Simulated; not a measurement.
## MnTlF3: exchange against the Hubbard U, a fit and a prediction

One exchange coupling of MnTlF3 was computed for several values of U. Fit a simple law to all rows but one, and predict the row left out.

Method: LDA with U = 4 eV on Mn d; plane-wave spin-polarised DFT, collinear, default PAW files, exchange couplings from one run's states.

In doubt: couplings from runs with rigid moments are approximate, which bears on exchange couplings and what follows from them.

## Step 1: Set-up

The structure is monoclinic, space group Cm (No. 8). Conventional cell: a = 5.991 Å, b = 5.990 Å, c = 4.234 Å, α = 90.00°, β = 90.03°, γ = 90.00°. Nearest to Mn lie 6 F at 2.12 Å. Tl has 12 F at 2.96 to 3.03 Å nearest. Nearest to F lie 2 Mn at 2.12 Å. F has 2 Mn at 2.12 Å nearest. Farther neighbours and most contacts between anions are not listed.

## Step 2: The reference run

File input.yaml:

```yaml
crystal:
  lattice:
    - [5.9905769958, -5.990187503, 0.0]
    - [5.9905769958, 0.0, 0.0]
    - [2.9934303453, -2.9950937515, 4.2336875318]
  atoms:
    - { symbol: Mn, position: [0.755955265, 0.4977693, 0.48808947], spin: 4.2 }
    - { symbol: Mn, position: [0.255955265, 0.4977693, 0.48808947], spin: -4.2 }
    - { symbol: Tl, position: [0.5046616, 0.99551631, 0.9906768] }
    - { symbol: Tl, position: [0.0046616, 0.99551631, 0.9906768] }
    - { symbol: F, position: [0.007066185, 0.49752358, 0.48642039] }
    - { symbol: F, position: [0.507066185, 0.49752358, 0.48642039] }
    - { symbol: F, position: [0.50616307, 0.50078372, 0.98767386] }
    - { symbol: F, position: [0.00616307, 0.50078372, 0.98767386] }
    - { symbol: F, position: [0.506513425, 0.99807634, 0.48642039] }
    - { symbol: F, position: [0.006513425, 0.99807634, 0.48642039] }
magnetization:
  spin_polarized: true
kpoints:
  mp_grid: { grid: [3, 6, 6] }
  band_path:
    path:
      - [0.0, 0.0, 0.0]
      - [-0.7502379901, 0.0, -0.3751189951]
      - [-0.2497620099, 0.0, -0.6248810049]
      - [0.0, 0.0, -0.5]
      - [0.0, 0.0, 0.0]
      - [-0.5, -0.5, -0.5]
      - [-0.9998447627, -0.5, -0.7499223814]
    npoints: 11
hamiltonian:
  xc: lda
  hubbard:
    sites: [{ species: Mn, l: d, u_eff: 4.0, starting_ns: occupation_matrices }]
    projectors: ortho-atomic
scf:
  occupations: { method: fermi_dirac, width: 0.05 }
  lower_state_search: "off"
output:
  write_bands: true
  eigenstates:
    nscf_kmesh: { grid: [4, 8, 8] }
    top_band: c98
    exchange_couplings: { magnetic: [{ species: Mn }], moments: rigid }
checkpoint:
  read: ground.run
```

Started as:

```console
$ dft run input.yaml --threads 4 --pin off --max-ram 8192MiB --backend cpu --events-out ev --progress --plain --runs-dir out
```

Numbers of over 12 decimals in the logs are rounded to 6 here.

Output:

```text
[...]
k-point 1 ↑: bands = [... 45 lower, 4.2096, 4.2362, 5.6262, 5.6466, 11.2665, 11.2672, 11.4078, 11.4824, ... 11 higher]
  k-point 2 ↑: bands = [... 45 lower, 4.4141, 4.7315, 5.4798, 5.6271, 9.7923, 10.6862, 10.6870, 11.5050, ... 11 higher]
  k-point 33 ↓: bands = [... 45 lower, 4.6617, 4.8888, 5.6075, 5.6912, 10.1038, 10.3172, 11.0595, 11.4181, ... 11 higher]
Occupation matrices written to <dir>
[key lines of the parts left out:]
SCF converged after 13 iterations
Magnetization: 0.0000 μB (49.0000 up, 49.0000 down)
Free energy (F): -34739.836493 eV
Fermi energy:    7.449172 eV
```

Wall time 3.3 min (4 threads of Arm Neoverse V2, shared host); peak memory 2.4 GiB; 13 min of CPU time.

The state is antiferromagnetic, the couplings are taken by the formula for rigid moments, and E = −Σ J_ij e_i·e_j over ordered pairs of unit vectors. The series follows the Mn–Mn pairs at 4.24 Å that are the strongest in this run (other pairs at that distance have -2.78 to -2.78 meV and are not followed). The other runs read the same saved state with another U_eff and converge it again.

## Step 3: The series

| U (eV) | J (meV) | mean-field temperature (K) | largest moment (μB) | cheapest rotation on the mesh | gap |
| --- | --- | --- | --- | --- | --- |
| 0 | -6.869 | 309 | 4.09 | not negative | open |
| 1.6 | -4.83 | 215 | 4.14 | not negative | open |
| 2.8 | ? | ? | ? | ? | ? |
| 4 | -2.863 | 125 | 4.20 | not negative | open |
| 5.2 | -2.191 | 95.1 | 4.22 | not negative | open |
| 6.4 | -1.659 | 71.3 | 4.24 | not negative | open |

The cheapest rotation is the lowest energy of a small turn of the moments; a negative one marks a state that is not the lowest by its couplings. Wanted: J at U = 2.8 eV.

## Step 4: The fit

As a first guess: antiferromagnetic exchange by virtual hops, direct or through an anion, goes as t²/(U + Δ) in its simplest form, with a hopping t and an offset Δ that U does not change. Then 1/|J| is a straight line in U: 1/|J| = a + b U.

| x = U | y = 1/\|J\| | x − x̄ | y − ȳ | fit |
| --- | --- | --- | --- | --- |
| 0 | 0.1456 | -3.44 | -0.207 | 0.1134 |
| 1.6 | 0.2070 | -1.84 | -0.145 | 0.2245 |
| 4 | 0.3493 | 0.560 | -0.00293 | 0.3911 |
| 5.2 | 0.4564 | 1.76 | 0.104 | 0.4744 |
| 6.4 | 0.6028 | 2.96 | 0.251 | 0.5577 |

With x̄ = 3.440 and ȳ = 0.3522, least squares gives b = Σ(x − x̄)(y − ȳ)/Σ(x − x̄)² = 0.06941 and a = ȳ − b x̄ = 0.1134. At x = 2.8 the line gives y = 0.3078, so J = -3.25 meV.

## Step 5: Results

```yaml
j_predicted_by_the_fit: -3.25 meV
j_of_the_withheld_run: -3.72 meV
mean_field_temperature_of_the_withheld_run: 164 K
largest_moment_of_the_withheld_run: 4.17 μB
its_cheapest_rotation_and_gap: not negative, open
```

What this shows: The fit predicts -3.25 meV, and the withheld run gave -3.72 meV: a miss of 13 %. The line holds the rows used within 29 % of J, so this law does not describe the series. No offset Δ is read from this fit. A straight line in J itself holds these rows as well or better (within 23 %), so the series does not single out the hopping form. At constrained moments the reference run gives -2.15 meV for these pairs.

What this leaves open: Leaving out the upper third of the empty bands moves the rigid couplings by up to 7.3 % in these runs, a measure of how firm the rows are. Couplings at rigid moments can miss size and sign. Temperatures are mean-field values for classical spins, which lie above the model's own transition. Against total energies, these couplings put the other orders at 10 meV («antiferro q=(0,1/2,1/2) +−», self-consistent 7.8), 22 meV («antiferro q=(0,0,1/2) +−», self-consistent 17) and 34 meV («ferro +», self-consistent 27) a magnetic atom above «antiferro q=(1/2,1/2,1/2) +−» (free energies at a smearing of 0.05 eV; pairs out to 10.4 Å, the last 1 Å of which moves the sums by up to 0.047 meV; q in fractions of the reciprocal vectors of the smallest cell). The cell is a computed entry of a database, at its computed volume; whether it is the phase that this substance takes at low temperature was not checked, so the results belong to this structure alone. The program's own search for lower states was off in the run that this rests on.

[Logs and program files are shortened in this print: banners, set-up blocks, solver, clock and traceback lines can be left out without a mark of their own.]

[Logs are printed without paths, hosts, clocks, repeated set-up lines and the standing remarks that a program may print on its own settings, such as how far it seeks lower states.]

[Hosts, paths, dates, database ids (printed as entryN), source tags and the programs' standing remarks are cut or masked in the printed files.]

[Where a cell is said to come from a database of computed structures, the database is the Materials Project.]
